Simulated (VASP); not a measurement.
# Spin-orbit splitting of the valence-band top in zinc-blende CdSe and the resulting change of the gap

Without spin-orbit coupling, the valence band of zinc-blende CdSe ends at Γ in three orbital states of equal energy. With the coupling they separate, and this sets where optical absorption begins and where a second onset follows. If the position of the lower level is known, the upper level and the new gap can be worked out by hand. The first attempt below contains an error, which is corrected further on.

## Six states, two levels

The three orbital states transform like x, y and z under the operations of the tetrahedral group, as three p orbitals do. They can be treated as an effective angular momentum l = 1. With two spin directions there are six states, and in the double group they divide as

Γ₁₅ ⊗ Γ₆ = Γ₈ ⊕ Γ₇

The fourfold Γ₈ corresponds to j = 3/2, the twofold Γ₇ to j = 1/2.

The first approximation is to keep only these six states and ignore their coupling to all other bands. Cubic symmetry then leaves a single constant λ:

H = λ **l·s**

The scalar product follows from the square of **j** = **l** + **s**:

**l·s** = [j(j + 1) − l(l + 1) − s(s + 1)]/2

For j = 1/2 this is −1, so the twofold level lies at

E₁/₂ = εₜ − λ

where εₜ is the threefold level before splitting.

## First attempt

The energies are computed Kohn-Sham levels in the local density approximation (LDA), for a structure that goes back to an entry of the Materials Project. The zero is the valence top without spin-orbit coupling.

| quantity | symbol | value | unit | origin |
| --- | --- | --- | --- | --- |
| threefold level at Γ without spin-orbit coupling, from the valence top of that calculation | ε_t | 0 | eV | computed [1] |
| twofold level with spin-orbit coupling, same zero | E_1/2 | −0.2469 | eV | computed [2] |
| gap without spin-orbit coupling | E_g^0 | 0.3886 | eV | computed [1] |
| k meshes without and with spin-orbit coupling | k | 6×6×6; 6×6×6 | – | settings of the runs |

[1] Computed: VASP 6.6.1, plane waves and PAW, Kohn-Sham DFT, LDA.

[2] Computed: VASP 6.6.1, plane waves and PAW, Kohn-Sham DFT, LDA, spin-orbit coupling.

The twofold level gives the coupling constant:

λ = εₜ − E₁/₂ = 0 − (−0.2469 eV) = 0.2469 eV

In the twofold level the spin and the orbital moment are opposed; in the fourfold level they are aligned. Reversing the alignment reverses the sign of the energy, so the fourfold level rises by as much as the twofold level falls:

E₃/₂ = εₜ + λ = 0 + 0.2469 eV = 0.2469 eV

## The check that fails

The trace of **l·s** over the six states is zero, because each component of **l** sums to zero over the three orbital states. The shifts of all six states must therefore cancel. Here they give

4 × 0.2469 eV + 2 × (−0.2469 eV) = 2 × 0.2469 eV

which is not zero. The fault lies in treating the two levels as equal partners. Four states go up and only two go down, so each of the four may move only half as far. The expression for **l·s** confirms this: for j = 3/2 it gives +½, not +1.

## Corrected levels and gap

The fourfold level is

E₃/₂ = εₜ + λ/2 = 0 + 0.2469 eV/2 = 0.1235 eV

and the splitting is

Δ = E₃/₂ − E₁/₂ = 3λ/2 = 3 × 0.2469 eV/2 = 0.3704 eV

The fourfold level thus moves up by Δ/3 and the twofold level down by 2Δ/3.

The conduction edge at Γ is s-like. It has no orbital moment and stays in place to first order, so the gap shrinks by the rise of the valence top:

−δE_g = λ/2 = 0.2469 eV/2 = 0.1235 eV

E_g^SO = E_g⁰ − λ/2 = 0.3886 eV − 0.1235 eV = 0.2651 eV

As a share of the original gap, the lowering is

−δE_g/E_g⁰ = 100 % × 0.1235/0.3886 = 32 %

## Against the full calculation

The reference is an LDA calculation with spin-orbit coupling included.

| quantity | this estimate | held against | unit | estimate less reference |
| --- | --- | --- | --- | --- |
| fourfold level, against the calculation with spin-orbit coupling | 0.1235 | 0.1223 (a) | eV | +0.0012 |
| splitting | 0.3704 | 0.3692 (a) | eV | +0.0012 (+0.3 %) |
| gap | 0.2651 | 0.2669 (a) | eV | −0.0018 (−0.7 %) |

(a) Full calculation, as in [2].

The estimate puts the fourfold level 0.0012 eV too high and makes the gap 0.0018 eV too small. Since E₁/₂ was taken from the reference calculation, the comparison tests how the splitting is shared between the levels, not the strength of the coupling. The first two rows are therefore one test.

Most of the miss in the gap comes from the fourfold level; the conduction edge moves by less than 0.001 eV. The weighted centre of the six valence states, which the model holds fixed, falls by slightly less than 0.001 eV.

The model leaves out two effects that can shift this centre: second-order coupling to other levels, and the slight change of the electron density when spin-orbit coupling is switched on, which disturbs the common energy zero. Differences this small can contain both.

## Where the model holds

First-order theory fails when the coupling is no longer small compared with the distance to other levels of the same double-group symmetry. The small LDA gap does no such harm here: the conduction edge is Γ₆, and at Γ it cannot mix with the Γ₇ and Γ₈ valence levels.

The crystal structure matters more. CdSe also occurs as wurtzite, where the hexagonal crystal field splits the valence top even without spin-orbit coupling. The fourfold level and the simple two-to-one rule are then lost.

## Use in a spin-polarisation experiment

Circularly polarised light can excite spin-polarised electrons in a zinc-blende CdSe film. The photon energy should lie above the gap but below the onset from the twofold level, whose electrons reduce the polarisation. The width of this window is Δ.

With a laser about 0.1 eV above the measured absorption edge, more than 0.2 eV remains before the second onset. An error of 0.1 eV in Δ would still be harmless. LDA tends to place the cadmium d states too high and to mix them too strongly into the valence top, where they reduce λ; an error of some hundredths of an electronvolt from this source is tolerable.

The edge itself must be measured, because LDA makes the gap of CdSe much too small. For the same reason the lowering should be carried over in electronvolts, not as 32 %: of the larger real gap it is a smaller share.

Measured cost of this study's runs, whether or not they are used above (VASP, SCF and bands, CdSe, 2 atoms, k-mesh 6×6×6, cutoff 350 eV), all on 4 MPI ranks of Intel Xeon Platinum 8259CL at 2.50GHz (Skylake/Cascade Lake), shared host:

| level | wall time |
| --- | --- |
| LDA | 9.8 s |
| LDA, spin-orbit | 36 s |
